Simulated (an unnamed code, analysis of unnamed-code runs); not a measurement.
# Hyperfine coupling of Mn2+ on a Ca site in CaF2 (r2SCAN), part 2 of 2

Subject: Mn2+ on a Ca site in CaF2. Wanted: its hyperfine coupling, in one set-up (r2SCAN, 96-site cell, r2SCAN lattice, 500 eV, k: the single point 1/4 1/4 1/4 then 2x2x2 shifted 0.5 0.5 0.5). The model is a cell of 96 host atoms with 1 Ca taken out and 1 Mn put in. The isotropic coupling follows from the spin density at the nucleus, the nuclear g-factor and the total spin. A meta-GGA costs about twice a GGA and mends lattice constants and part of the gap.

unnamed code; r2SCAN, 96-site cell, r2SCAN lattice, 500 eV, k: the single point 1/4 1/4 1/4 then 2x2x2 shifted 0.5 0.5 0.5.

So far: The structure; Relaxation, charge 0.

## 2. Relaxation, charge 0 (continued)

Level of this step: plane-wave PAW DFT, r2SCAN; relaxation of all atoms of a defect supercell (unnamed code).

The steps of the relaxation:

```
step  energy less that of the first step (eV)  largest force component (eV/Å)
   1                                   0.0000                          0.2645
   2                                  -0.1189                          0.0291
   3                                  -0.1234                          0.0151
```

The run keeps the 12 symmetry operations that it works with, so distortions that break them were not tested.

The atoms that moved most (Å):

```
atom      dx      dy      dz  length
 F89  -0.037  -0.037  -0.037   0.065
 F12   0.037   0.037   0.037   0.065
 F31   0.037  -0.037   0.037   0.065
 F20   0.037   0.037  -0.037   0.065
 F54  -0.037   0.037   0.037   0.065
 F47   0.037  -0.037  -0.037   0.065
 F70  -0.037   0.037  -0.037   0.065
 F81  -0.037  -0.037   0.037   0.065
```

Neighbours of Mn85 at the end:

```
atom  distance (Å)
 F12         2.290
 F89         2.290
 F20         2.290
 F31         2.290
 F54         2.290
 F47         2.290
 F70         2.290
 F81         2.290
```

This step gave:

```
free energy                           : -112417.8521 eV
total moment                          : 5 μB
integral of the absolute spin density : 5.025 μB
spin contamination                    : 0.003972
```

The relaxation ends 1.3 meV an atom lower, with a largest force component of 0.015 eV/Å.

## 3. Contact spin densities

The relaxed structure is kept, and the final numbers are taken at the final level and k-points.

This step: plane-wave PAW DFT, r2SCAN; single point of a defect supercell.

Contents of point/input.yaml:

```yaml
crystal:
  lattice:
    - [10.87761723, 0.0, 0.0]
    - [0.0, 10.87761723, 0.0]
    - [0.0, 0.0, 10.87761723]
  atoms:
    - { symbol: Ca, position: [0.0, 0.0, 0.0] }
    - { symbol: Ca, position: [-9.0e-09, 0.25009368, 0.25009368] }
[... 9 atom lines left out ...]
    - { symbol: F, position: [0.378430475, 0.378430475, 0.378430475] }
[... 7 atom lines left out ...]
    - { symbol: F, position: [0.378430206, 0.378430206, 0.621569844] }
[... 10 atom lines left out ...]
    - { symbol: F, position: [0.378430206, 0.621569844, 0.378430206] }
[... 8 atom lines left out ...]
    - { symbol: Ca, position: [0.251129119, 0.748870881, 0.5] }
[... 6 atom lines left out ...]
    - { symbol: F, position: [0.378430156, 0.621569794, 0.621569794] }
[... 6 atom lines left out ...]
    - { symbol: F, position: [0.621569844, 0.378430206, 0.378430206] }
[... 15 atom lines left out ...]
    - { symbol: F, position: [0.621569794, 0.378430156, 0.621569794] }
[... 3 atom lines left out ...]
    - { symbol: Ca, position: [0.5, 0.748870881, 0.251129119] }
    - { symbol: Ca, position: [0.748870881, 0.5, 0.251129119] }
[... 5 atom lines left out ...]
    - { symbol: F, position: [0.621569794, 0.621569794, 0.378430156] }
[... 3 atom lines left out ...]
    - { symbol: Mn, position: [0.5, 0.5, 0.5], spin: 5.0 }
[... 3 atom lines left out ...]
    - { symbol: F, position: [0.621569525, 0.621569525, 0.621569525] }
[... 6 atom lines left out ...]
    - { symbol: F, position: [0.875002072, 0.875002072, 0.875002072] }
basis:
  ecutwfc: 500
  xc_grid: 2
hamiltonian:
  xc: r2scan
kpoints:
  mp_grid: { grid: [2, 2, 2], shift: [0.5, 0.5, 0.5] }
magnetization:
  spin_polarized: true
  initial_magnetization: 5
  spin_locking: { lock_magnetization: hard }
scf:
  occupations: { method: fermi_dirac, width: 0.01 }
  max_iter: 120
output:
  forces: true
  efg: {}
  eigenvalues: true
checkpoint:
  read: "../relax.run"
```

Launch:

```bash
$ dft run input.yaml --threads 4 --pin off --max-ram 14131MiB --backend cpu --events-out ev --progress --plain --runs-dir out
```

Numbers of over 12 decimals in the logs are rounded to 6 here.

Output:

```text
[...]
Warning: the atoms were moved onto the symmetric positions of the space group found under crystal.symmetry.tolerance 1.0e-5 (fractional; [...]
[...]
Crystal: 96 atoms, lattice volume = 1287.067 Å³
Basis set: ecut = 500 eV, 32675 PW (Γ), exchange–correlation on 160×160×160 points (8 copies of the dense FFT grid, shifted against one another)
Bands: 485, of which v1, the nominal top of the filled ones, is band 387 counted from 1 (386 counted from 0)
Symmetry: 48 space group operations
[...]
k-points: 1 of 8
[...]
Stability of the state it starts from, as read at its close in the collinear treatment: not read, because the mixer in use, unlike msr1, does not test its closes by its own steps (another_mixer); its run was given moments
Starting moments: Σ|m| = 5 μB on 1 of 96 sites; this step starts from the density that it was given
[...]
atom  54  F  V_zz =    +1.996531   η = 0.0000   by run symmetry: allowed
[...]
atom  64  Ca V_zz =    +0.201062   η = 0.7121   by run symmetry: allowed
[...]
atom  70  F  V_zz =    +1.996531   η = 0.0000   by run symmetry: allowed
[...]
atom  81  F  V_zz =    +1.996531   η = 0.0000   by run symmetry: allowed
[...]
atom  85  Mn V_zz =    +0.000000   η = 0.0000   by run symmetry: forbidden
[...]
atom  89  F  V_zz =    +1.996531   η = 0.0000   by run symmetry: allowed
[...]
--- Band table (eV) ---
[...]
[key lines of the parts left out:]
SCF converged after 2 iterations
Magnetization: 5.0000 μB (389.0000 up, 384.0000 down)
Free energy (F): -112417.852079 eV
Fermi energy:    7.755844 (↑ 8.142414, ↓ 6.521842) eV
```

Wall time 63 s (4 threads of Arm Neoverse V1, shared host); peak memory 6 GiB; 3.7 min of CPU time.

Read from the output:

- free energy: -112417.8521 eV
- total moment: 5 μB
- integral of the absolute spin density: 5.025 μB
- spin contamination: 0.003972

The largest moments in the atoms' spheres: Mn85 4.43, F54 0.02, F47 0.02, F31 0.02, F89 0.02, F12 0.02 μB.

Isotropic hyperfine couplings from the contact spin densities (Fermi contact term with core polarisation, no dipolar part), the largest:

```
atom  isotope  distance from the centre (Å)  contact spin density (e/Å³)  A (MHz)
Mn85     55Mn                          0.00                        -4.78   -156.7
 F12      19F                          2.29                        0.297     37.0
 F20      19F                          2.29                        0.297     37.0
 F31      19F                          2.29                        0.297     37.0
 F47      19F                          2.29                        0.297     37.0
 F54      19F                          2.29                        0.297     37.0
 F70      19F                          2.29                        0.297     37.0
 F81      19F                          2.29                        0.297     37.0
 F89      19F                          2.29                        0.297     37.0
  F6      19F                          4.50                       9.5e-4      0.1
```

## 4. Outcome

| Property | Result |
| --- | --- |
| 55Mn, isotropic | -156.7 MHz |
| integral of the absolute spin density | 5.02 μB |
| time of the whole chain | 6.8 min on 4 threads |

In words: 55Mn, isotropic: computed -156.7 MHz, measured -293.2 MHz; 136.5 MHz (47 %) smaller in size than the measurement. Only the isotropic (Fermi contact) part is computed, with core polarisation; no vibrational averaging.

[Logs are printed without paths, hosts, clocks, repeated set-up lines and the standing remarks that a program may print on its own settings, such as how far it seeks lower states.]

[Hosts, paths, dates, database ids (printed as entryN), source tags and the programs' standing remarks are cut or masked in the printed files.]

[For some hosts the program warned that the k-mesh of the response run may be too coarse for force constants and the static dielectric constant; such warnings are not shown here.]
